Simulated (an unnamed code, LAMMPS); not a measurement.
## Squeezing and shearing a frame of amorphous polyisobutylene (as short chains C10H22) from 250 K (128 atoms)

Aim: relax a frame of amorphous polyisobutylene (as short chains C10H22) from 250 K (128 atoms), then change its volume and shape to read moduli from the stress.

Method: Kohn-Sham DFT, PBE+D4, PAW (set soft_2), plane waves, in the unnamed code.

## 1. The starting structure

The cell holds 128 atoms: 40 C and 88 H. Cell: a = 10.218 Å, b = 10.218 Å, c = 10.218 Å, α = 90.0°, β = 90.0°, γ = 90.0°. 4 polyisobutylene chains of 2 units with methyl end groups placed at random, at 0.886 g/cm³; overlaps pushed apart, then 20 ps at 800 K with MMFF94 bonds, angles, torsions, charges and radii (Halgren, J. Comput. Chem. 17, 490 (1996)) in harmonic and 12-6 forms. Snapshot after 30 ps at 250 K and fixed volume.

Limits known from the start: The network of contacts between molecules at the start is that of the classical potential that made the cell, and needn't be the one that DFT or experiment would give. The Brillouin zone is sampled at Γ only.

## 2. Single point at the start

A single point comes first, to see the forces before anything moves.

File input.yaml:

```yaml
crystal:
  lattice:
    - [10.21753, 0.0, 0.0]
    - [0.0, 10.21753, 0.0]
    - [0.0, 0.0, 10.21753]
  atoms:
    - { symbol: C, position: [0.26737, 0.88103, 0.42798] }
    - { symbol: C, position: [0.19127, 0.8045, 0.32991] }
    - { symbol: C, position: [0.18371, 0.6588, 0.35994] }
    - { symbol: C, position: [0.09268, 0.63553, 0.47517] }
    - { symbol: C, position: [0.32808, 0.61936, 0.39807] }
    - { symbol: C, position: [0.14181, 0.56842, 0.24036] }
    - { symbol: C, position: [0.01166, 0.59086, 0.16396] }
    - { symbol: C, position: [0.98864, 0.46861, 0.0738] }
    - { symbol: C, position: [0.89016, 0.59847, 0.24837] }
    - { symbol: C, position: [0.02711, 0.71168, 0.07625] }
    - { symbol: H, position: [0.24594, 0.98445, 0.4244] }
    - { symbol: H, position: [0.23711, 0.84821, 0.52303] }
    - { symbol: H, position: [0.3717, 0.87899, 0.41433] }
    - { symbol: H, position: [0.24242, 0.81053, 0.23914] }
    - { symbol: H, position: [0.09439, 0.84716, 0.32033] }
    - { symbol: H, position: [0.05269, 0.53854, 0.47622] }
    - { symbol: H, position: [0.1473, 0.64979, 0.56931] }
    - { symbol: H, position: [0.00801, 0.69719, 0.46586] }
    - { symbol: H, position: [0.36898, 0.65265, 0.48856] }
    - { symbol: H, position: [0.3311, 0.51592, 0.40086] }
    - { symbol: H, position: [0.39133, 0.65329, 0.32246] }
    - { symbol: H, position: [0.22764, 0.54592, 0.17582] }
    - { symbol: H, position: [0.13495, 0.46787, 0.28409] }
    - { symbol: H, position: [0.89438, 0.48004, 0.01229] }
    - { symbol: H, position: [0.99563, 0.37784, 0.13142] }
    - { symbol: H, position: [0.06645, 0.47172, 0.99823] }
    - { symbol: H, position: [0.87792, 0.69571, 0.291] }
    - { symbol: H, position: [0.89424, 0.52438, 0.33196] }
    - { symbol: H, position: [0.79607, 0.58183, 0.19478] }
    - { symbol: H, position: [0.93886, 0.72642, 0.01721] }
    - { symbol: H, position: [0.11197, 0.7039, 0.01001] }
    - { symbol: H, position: [0.02221, 0.80856, 0.11608] }
    [... 90 atom lines left out ...]
    - { symbol: H, position: [0.71313, 0.39501, 0.65705] }
    - { symbol: H, position: [0.79828, 0.48189, 0.52786] }
    - { symbol: H, position: [0.63619, 0.4538, 0.51837] }
    - { symbol: H, position: [0.90682, 0.64261, 0.67875] }
    - { symbol: H, position: [0.81788, 0.72074, 0.78836] }
    - { symbol: H, position: [0.83659, 0.55403, 0.81347] }
kpoints:
  mp_grid: { grid: [1, 1, 1] }
hamiltonian:
  xc: pbe
  dispersion: d4
scf:
  occupations: { method: fixed }
output:
  forces: true
```

Launch:

```sh
dft run input.yaml --threads 4 --pin off --max-ram 8192MiB --backend cpu --events-out ev --progress --plain --runs-dir out
```

Numbers of over 12 decimals in the logs are rounded to 6 here.

The program printed:

```text
Engine: dft, x86_64-unknown-linux-gnu
Pseudopotentials: kind: paw
Pseudopotential: C, paw, valence charge 4, recommended cutoff 420 eV (normal), C.paw
Pseudopotential: H, paw, valence charge 1, recommended cutoff 420 eV (normal), H.paw
[... 5 lines on functional and potentials left out ...]
Crystal: 128 atoms, lattice volume = 1066.689 Å³
Basis set: ecut = 420 eV, 20815 PW (Γ), exchange–correlation on 144×144×144 points (8 copies of the dense FFT grid, shifted against one another)
Bands: 252, of which v1, the nominal top of the filled ones, is band 124 counted from 1 (123 counted from 0)
Symmetry: 1 space group operations
Space group: P1 (ITA 1), of the structure as read, at distance tolerance 1.0e-4 Å
k-points: 1
[... 5 lines on functional and potentials left out ...]
Initial density: superposition of atomic densities (neutral atoms: chi_scale 0, normalization atom), corrected by the library's trained network
Initial wavefunctions: pseudopotential atomic-orbital guess
Functional: x = pbe(κ = 0.804, μ = 0.219515), c = pbe(β = 0.066725)
SCF iter   1: F=—  HF=-11458.400017 eV  |F-HF|=—  |Δ(HF+E_count)|=         —  Δρ=4.43e-3  dr2=2.08e-1  ethr=1.77e-3  ⟨swp⟩=5.0  Hψ=801  notcnv=0  defer=123
preconditioner: auto → Resta (q_TF=auto, 2.139 Å⁻¹)  ε∞=2.3  [insulator: Δε(μ)=5.615 eV  Ē_g=15.893 eV  n_scr=178 (ndim 8)  ℏωp=17.9 eV  f_vac=0.157  ε∞_Penn≈2.3]
SCF iter   2: F=—  HF=-11458.381495 eV  |F-HF|=—  |Δ(HF+E_count)|=   1.85e-2  Δρ=1.76e-3  dr2=3.04e-2  ethr=8.38e-5  ⟨swp⟩=3.0  Hψ=386  notcnv=0  defer=126
SCF iter   3: F=—  HF=-11458.394387 eV  |F-HF|=—  |Δ(HF+E_count)|=   1.29e-2  Δρ=6.29e-4  dr2=4.21e-3  ethr=1.22e-5  ⟨swp⟩=4.0  Hψ=258  notcnv=0  defer=32
automatic band count: iteration 3 solves 158 bands in place of 252: the levels show a gap, and the empty bands left out lie too high to hold charge; the band table lists the bands solved (type scf.n_extra_bands for more)
SCF iter   4: F=—  HF=-11458.397860 eV  |F-HF|=—  |Δ(HF+E_count)|=   3.47e-3  Δρ=1.40e-4  dr2=2.26e-4  ethr=1.70e-6  ⟨swp⟩=2.0  Hψ=220  notcnv=0  defer=32
SCF iter   5: F=—  HF=-11458.398139 eV  |F-HF|=—  |Δ(HF+E_count)|=   2.80e-4  Δρ=5.05e-5  dr2=3.48e-5  ethr=9.12e-8  ⟨swp⟩=2.0  Hψ=256  notcnv=0  defer=32
SCF iter   6: F=—  HF=-11458.399029 eV  |F-HF|=—  |Δ(HF+E_count)|=   8.90e-4  Δρ=1.28e-5  dr2=1.66e-6  ethr=1.40e-8  ⟨swp⟩=2.0  Hψ=280  notcnv=0  defer=32
SCF iter   7: F=—  HF=-11458.399031 eV  |F-HF|=—  |Δ(HF+E_count)|=   1.55e-6  Δρ=3.33e-6  dr2=1.16e-7  ethr=6.69e-10  ⟨swp⟩=2.0  Hψ=254  notcnv=0  defer=32
SCF iter   8: F=-11458.399031 eV  HF=-11458.399031 eV  |F-HF|=2.49e-9  |Δ(HF+E_count)|=   1.26e-7  Δρ=1.29e-6  dr2=2.09e-8  ethr=4.03e-11  ⟨swp⟩=4.0  Hψ=502  notcnv=0
SCF 1 converged in 8 iterations: F = -11458.399031 eV  dr2 = 2.09e-8
  greatest PAW one-centre occupation: 0.667 electrons in one spin orbital (limit 2), on the C atom at site 73 (counted from 0), in its partial waves of l = 0
SCF converged after 8 iterations
Free energy (F): -11458.399031 eV
Harris-Foulkes:  -11458.399031 eV  (|F-HF|=2.49e-9)
Internal energy: -11458.399031 eV  (E = F + TS)
E sigma→0 (E₀):  -11458.399031 eV
Fermi energy:    -1.696928 eV
--- Per-component energies (eV) ---
  E_band       = -1655.547673
  E_kinetic    = 4915.505565
  E_local      = -13818.331420  (includes V_loc(G=0)·N_el)
  E_nonlocal   = 1233.972459
  E_hartree    = 4892.284950
  E_xc         = -2739.380107
  E_vxc        = -3433.382140  (∫ρ·V_xc dr)
  E_paw        = -4026.552751  (= ΣΔE_a)
  E_vpaw       = -337.758413  (= ΣTr[D̂ρ^β])
  E_aug_tail   = -0.122643  (compensation charges beyond the density's cutoff)
  E_ewald      = -1909.774509
  E_disp       = -6.000576  (pairwise vdW)
  E_smearing   = -0.000000  (= −TS)
  E_closure    = 0.000000  (closes the sum)
  Σ components = -11458.399031   (vs F -11458.399031, Δ=0.00e0)
--- Forces (eV/Å), atoms counted from 1 ---
  atom   1  C     -0.24365206     0.68562610     0.31307168
  atom   2  C     -0.20825659    -0.27177965    -0.39017647
  atom   3  C      0.90404074    -0.57545910    -0.00883462
  atom   4  C      0.83281602     0.17062552     0.74036638
  atom   5  C     -1.61441325    -0.09877775    -0.79800753
  atom   6  C      0.32138026    -1.10118001     1.02136455
  atom   7  C      0.47044358    -0.26949773    -0.74492192
  atom   8  C      0.08481216     1.19572876    -1.12711398
  atom   9  C     -0.71817088    -0.35599585     1.27867971
  atom  10  C     -0.83653375    -0.23621555    -1.05099894
  atom  11  H     -0.38984225     0.62066104    -0.16432268
  atom  12  H      0.24281486    -0.08175711     1.04519432
  atom  13  H      0.73637105    -0.48377109     0.12869852
  atom  14  H      0.21909587     0.37182667    -1.29939889
[...]
atom 127  H     -0.22178136     1.37693341     0.91467877
  atom 128  H      0.12180755     0.31014455    -0.57825875
  max |Σ_I F_I| component: 7.79e-5 eV/Å
```

Run time: 16 s. Hardware: 4 threads of Intel Xeon Platinum 8259CL at 2.50GHz (Skylake/Cascade Lake), shared host; peak memory 1.1 GiB.

The r.m.s. force at the start is 0.74 eV/Å.

## 3. Cell and atoms relaxed

Cell and atoms are freed together, to release stress as well as forces.

File input.yaml:

```yaml
crystal:
  lattice:
    - [10.21753, 0.0, 0.0]
    - [0.0, 10.21753, 0.0]
    - [0.0, 0.0, 10.21753]
  atoms:
    [... the 128 atom lines of step 2 ...]
kpoints:
  mp_grid: { grid: [1, 1, 1] }
hamiltonian:
  xc: pbe
  dispersion: d4
scf:
  occupations: { method: fixed }
output:
  forces: true
relax:
  f_tol: 0.05
  max_steps: 150
  cell: {}
```

The program printed:

```text
[...]
Crystal: 128 atoms, lattice volume = 1066.689 Å³
Basis set: ecut = 420 eV, 20815 PW (Γ), exchange–correlation on 144×144×144 points (8 copies of the dense FFT grid, shifted against one another)
Bands: 252, of which v1, the nominal top of the filled ones, is band 124 counted from 1 (123 counted from 0)
Symmetry: 1 space group operations
[...]
k-points: 1
[...]
SCF iter   1: F=—  HF=-11458.400017 eV  |F-HF|=—  |Δ(HF+E_count)|=         —  Δρ=4.43e-3  dr2=2.08e-1  ethr=1.77e-3  ⟨swp⟩=5.0  Hψ=801  notcnv=0  defer=123
[...]
SCF iter   8: F=-11458.399031 eV  HF=-11458.399031 eV  |F-HF|=2.52e-9  |Δ(HF+E_count)|=   1.26e-7  Δρ=1.29e-6  dr2=2.09e-8  ethr=4.03e-11  ⟨swp⟩=4.0  Hψ=502  notcnv=0
SCF 1 converged in 8 iterations: F = -11458.399031 eV  dr2 = 2.09e-8
[...]
relax step   1: F+E_penalty+E_count = -11458.39903080 eV  Δ(F+E_penalty+E_count) = +0.000e0 eV  max|allowed force component| = 2.768e0 eV/Å  Δτ_max = 0.0000 Å  P = +2.351 GPa  Ω = 1066.689 Å³  (8 SCF iters, dr2 threshold 1.00e-7 eV, accepted)
[... from here on, the SCF cycles and remarks between the steps are left out ...]
relax step   2: F+E_penalty+E_count = -11461.80949928 eV  Δ(F+E_penalty+E_count) = -3.410e0 eV  max|allowed force component| = 1.450e0 eV/Å  Δτ_max = 0.1969 Å  P = +0.019 GPa  Ω = 1088.116 Å³  energy of the carried Pulay correction = -5.375e-2 eV  (7 SCF iters, dr2 threshold 1.28e-5 eV, accepted)
relax step   3: F+E_penalty+E_count = -11462.35365927 eV  Δ(F+E_penalty+E_count) = -5.442e-1 eV  max|allowed force component| = 3.431e-1 eV/Å  Δτ_max = 0.2000 Å  P = -0.057 GPa  Ω = 1089.735 Å³  energy of the carried Pulay correction = -5.777e-2 eV  (6 SCF iters, dr2 threshold 1.28e-5 eV, accepted)
relax step   4: F+E_penalty+E_count = -11462.47145658 eV  Δ(F+E_penalty+E_count) = -1.178e-1 eV  max|allowed force component| = 2.711e-2 eV/Å  Δτ_max = 0.1613 Å  P = +0.037 GPa  Ω = 1082.738 Å³  energy of the carried Pulay correction = -4.036e-2 eV  (7 SCF iters, dr2 threshold 7.36e-6 eV, accepted)
relax step   5: F+E_penalty+E_count = -11462.50187073 eV  Δ(F+E_penalty+E_count) = -3.041e-2 eV  max|allowed force component| = 1.604e-1 eV/Å  Δτ_max = 0.1378 Å  P = -0.186 GPa  Ω = 1082.604 Å³  energy of the carried Pulay correction = -4.003e-2 eV  (10 SCF iters, dr2 threshold 1.16e-8 eV, accepted)
relax step   6: F+E_penalty+E_count = -11462.52715631 eV  Δ(F+E_penalty+E_count) = -2.529e-2 eV  max|allowed force component| = 9.664e-2 eV/Å  Δτ_max = 0.1068 Å  P = -0.009 GPa  Ω = 1079.712 Å³  energy of the carried Pulay correction = -3.280e-2 eV  (7 SCF iters, dr2 threshold 1.61e-6 eV, accepted)
relax step   7: F+E_penalty+E_count = -11462.54654308 eV  Δ(F+E_penalty+E_count) = -1.939e-2 eV  max|allowed force component| = 5.747e-2 eV/Å  Δτ_max = 0.0946 Å  P = -0.069 GPa  Ω = 1076.736 Å³  energy of the carried Pulay correction = -2.534e-2 eV  (7 SCF iters, dr2 threshold 5.84e-7 eV, accepted)
relax step   8: F+E_penalty+E_count = -11462.56666083 eV  Δ(F+E_penalty+E_count) = -2.012e-2 eV  max|allowed force component| = 4.898e-2 eV/Å  Δτ_max = 0.1333 Å  P = -0.044 GPa  Ω = 1073.612 Å³  energy of the carried Pulay correction = -1.748e-2 eV  (8 SCF iters, dr2 threshold 2.06e-7 eV, accepted)
relax step   9: F+E_penalty+E_count = -11462.57292495 eV  Δ(F+E_penalty+E_count) = -6.264e-3 eV  max|allowed force component| = 6.924e-2 eV/Å  Δτ_max = 0.0855 Å  P = -0.017 GPa  Ω = 1073.082 Å³  energy of the carried Pulay correction = -1.615e-2 eV  (9 SCF iters, dr2 threshold 1.16e-8 eV, accepted)
relax step  10: F+E_penalty+E_count = -11462.57522969 eV  Δ(F+E_penalty+E_count) = -2.305e-3 eV  max|allowed force component| = 3.970e-2 eV/Å  Δτ_max = 0.0748 Å  P = +0.009 GPa  Ω = 1073.951 Å³  energy of the carried Pulay correction = -1.834e-2 eV  (7 SCF iters, dr2 threshold 3.00e-7 eV, accepted)
relax step  11: F+E_penalty+E_count = -11462.57990127 eV  Δ(F+E_penalty+E_count) = -4.672e-3 eV  max|allowed force component| = 6.018e-2 eV/Å  Δτ_max = 0.0901 Å  P = -0.081 GPa  Ω = 1073.116 Å³  energy of the carried Pulay correction = -1.624e-2 eV  (10 SCF iters, accepted)
relax step  12: F+E_penalty+E_count = -11462.58042530 eV  Δ(F+E_penalty+E_count) = -5.240e-4 eV  max|allowed force component| = 6.005e-2 eV/Å  Δτ_max = 0.0829 Å  P = +0.062 GPa  Ω = 1073.704 Å³  energy of the carried Pulay correction = -1.772e-2 eV  (8 SCF iters, dr2 threshold 2.26e-7 eV, accepted)
relax step  13: F+E_penalty+E_count = -11462.58541239 eV  Δ(F+E_penalty+E_count) = -4.987e-3 eV  max|allowed force component| = 3.601e-2 eV/Å  Δτ_max = 0.0724 Å  P = -0.024 GPa  Ω = 1073.048 Å³  energy of the carried Pulay correction = -1.607e-2 eV  (7 SCF iters, dr2 threshold 2.25e-7 eV, accepted)
relax step  14: F+E_penalty+E_count = -11462.59006144 eV  Δ(F+E_penalty+E_count) = -4.649e-3 eV  max|allowed force component| = 7.886e-2 eV/Å  Δτ_max = 0.0966 Å  P = -0.107 GPa  Ω = 1072.508 Å³  energy of the carried Pulay correction = -1.470e-2 eV  (10 SCF iters, accepted)
relax step  15: F+E_penalty+E_count = -11462.59400913 eV  Δ(F+E_penalty+E_count) = -3.948e-3 eV  max|allowed force component| = 4.701e-2 eV/Å  Δτ_max = 0.0599 Å  P = -0.104 GPa  Ω = 1072.097 Å³  energy of the carried Pulay correction = -1.367e-2 eV  (7 SCF iters, dr2 threshold 3.89e-7 eV, accepted)
relax step  16: F+E_penalty+E_count = -11462.59931174 eV  Δ(F+E_penalty+E_count) = -5.303e-3 eV  max|allowed force component| = 6.776e-2 eV/Å  Δτ_max = 0.0962 Å  P = -0.071 GPa  Ω = 1071.733 Å³  energy of the carried Pulay correction = -1.275e-2 eV  (8 SCF iters, dr2 threshold 4.50e-8 eV, accepted)
relax step  17: F+E_penalty+E_count = -11462.60146443 eV  Δ(F+E_penalty+E_count) = -2.153e-3 eV  max|allowed force component| = 1.439e-1 eV/Å  Δτ_max = 0.0778 Å  P = +0.127 GPa  Ω = 1071.165 Å³  energy of the carried Pulay correction = -1.132e-2 eV  (8 SCF iters, dr2 threshold 2.87e-7 eV, accepted)
relax step  18: F+E_penalty+E_count = -11462.59007874 eV  Δ(F+E_penalty+E_count) = +1.139e-2 eV  max|allowed force component| = 2.785e-1 eV/Å  Δτ_max = 0.1919 Å  P = -0.325 GPa  Ω = 1070.139 Å³  energy of the carried Pulay correction = -8.727e-3 eV  (7 SCF iters, dr2 threshold 1.29e-6 eV, rejected (line search))
relax step  19: F+E_penalty+E_count = -11462.60119192 eV  Δ(F+E_penalty+E_count) = +2.725e-4 eV  max|allowed force component| = 9.420e-2 eV/Å  Δτ_max = 0.0736 Å  P = -0.004 GPa  Ω = 1071.759 Å³  energy of the carried Pulay correction = -1.282e-2 eV  (11 SCF iters, accepted)
relax step  20: F+E_penalty+E_count = -11462.60568617 eV  Δ(F+E_penalty+E_count) = -4.494e-3 eV  max|allowed force component| = 1.691e-2 eV/Å  Δτ_max = 0.0442 Å  P = +0.003 GPa  Ω = 1071.425 Å³  energy of the carried Pulay correction = -1.197e-2 eV  (6 SCF iters, dr2 threshold 5.55e-7 eV, accepted)
relax step  21: F+E_penalty+E_count = -11462.60683643 eV  Δ(F+E_penalty+E_count) = -1.150e-3 eV  max|allowed force component| = 2.256e-2 eV/Å  Δτ_max = 0.0562 Å  P = -0.023 GPa  Ω = 1071.487 Å³  energy of the carried Pulay correction = -1.213e-2 eV  (9 SCF iters, accepted)
relax step  22: F+E_penalty+E_count = -11462.62669963 eV  Δ(F+E_penalty+E_count) = -1.986e-2 eV  max|allowed force component| = 2.287e-2 eV/Å  Δτ_max = 0.0000 Å  P = -0.018 GPa  Ω = 1071.487 Å³  stress off target by 6.91e-2 GPa  SCF on the basis re-selected at this cell (its energy is not comparable with the rows above)  (5 SCF iters)
relax step  23: F+E_penalty+E_count = -11462.62614614 eV  Δ(F+E_penalty+E_count) = +5.535e-4 eV  max|allowed force component| = 5.326e-2 eV/Å  Δτ_max = 0.0607 Å  P = -0.074 GPa  Ω = 1072.528 Å³  energy of the carried Pulay correction = -2.402e-3 eV  (8 SCF iters, dr2 threshold 1.20e-8 eV, accepted)
relax step  24: F+E_penalty+E_count = -11462.62621401 eV  Δ(F+E_penalty+E_count) = -6.787e-5 eV  max|allowed force component| = 2.969e-2 eV/Å  Δτ_max = 0.0303 Å  P = -0.017 GPa  Ω = 1073.279 Å³  energy of the carried Pulay correction = -3.993e-3 eV  (6 SCF iters, dr2 threshold 1.77e-7 eV, accepted)
relax step  25: F+E_penalty+E_count = -11462.63371250 eV  Δ(F+E_penalty+E_count) = -7.498e-3 eV  max|allowed force component| = 3.029e-2 eV/Å  Δτ_max = 0.0000 Å  P = -0.014 GPa  Ω = 1073.279 Å³  stress off target by 2.80e-2 GPa  SCF on the basis re-selected at this cell (its energy is not comparable with the rows above)  (5 SCF iters)
[...]
SCF converged after 5 iterations
Free energy (F): -11462.633713 eV
[...]
Internal energy: -11462.633713 eV  (E = F + TS)
E sigma→0 (E₀):  -11462.633713 eV
Fermi energy:    -1.942887 eV
[...]
Σ components = -11462.633713   (vs F -11462.633713, Δ=0.00e0)
--- Forces (eV/Å), atoms counted from 1 ---
  atom   1  C     -0.00221576     0.00207188    -0.00163606
  atom   2  C     -0.00099047    -0.00140318     0.00024823
  atom   3  C      0.00181029     0.00007897    -0.00189881
  atom   4  C     -0.00305582     0.00129578    -0.00271525
[...]
atom 128  H      0.00155071    -0.00114930     0.00202319
  max |Σ_I F_I| component: 6.53e-6 eV/Å
--- Stress (GPa, compression-positive) ---
       -0.018612       0.005104       0.002181
        0.005103      -0.024038       0.007126
        0.002182       0.007127       0.001886
  P = ⅓ Tr σ = -0.0136 GPa (-0.136 kbar)
--- Relaxed structure (23 steps of the walk, 22 accepted, 2 SCFs on fresh bases) ---
  F+E_penalty+E_count = -11462.63371250 eV   max|allowed force component| = 3.029e-2 eV/Å   (the final SCF, on the basis selected at the relaxed cell)
  cell:  # Å, volume = 1073.2785 Å³
    - [10.066571, 0.078402, -0.078640]
    - [0.078402, 10.286181, -0.00498078]
    - [-0.078640, -0.00498078, 10.366409]
  atoms:
    - { symbol: C, position: [0.288835, 0.906779, 0.408570] }
    - { symbol: C, position: [0.212475, 0.815109, 0.319110] }
    - { symbol: C, position: [0.202443, 0.673038, 0.366408] }
    - { symbol: C, position: [0.113001, 0.667335, 0.485287] }
[...]
- { symbol: H, position: [0.832162, 0.568942, 0.831471] }
```

It took 3.5 min on 4 threads; peak memory 1.1 GiB.

The relaxation converged after 23 steps, with a largest force component of 0.030 eV/Å.

(Continued in part 2 of 3.)

[Logs are printed without paths, hosts, clocks, repeated set-up lines and the standing remarks that a program may print on its own settings, such as how far it seeks lower states.]

[Hosts, paths, dates, database ids (printed as entryN), source tags and the programs' standing remarks are cut or masked in the printed files.]

[The MMFF94 radii named for the starting cell were scaled by 0.96; in molecules described by MMFF94, hydrogen bound to N, O or S took a small fixed 12-6 site in their place.]
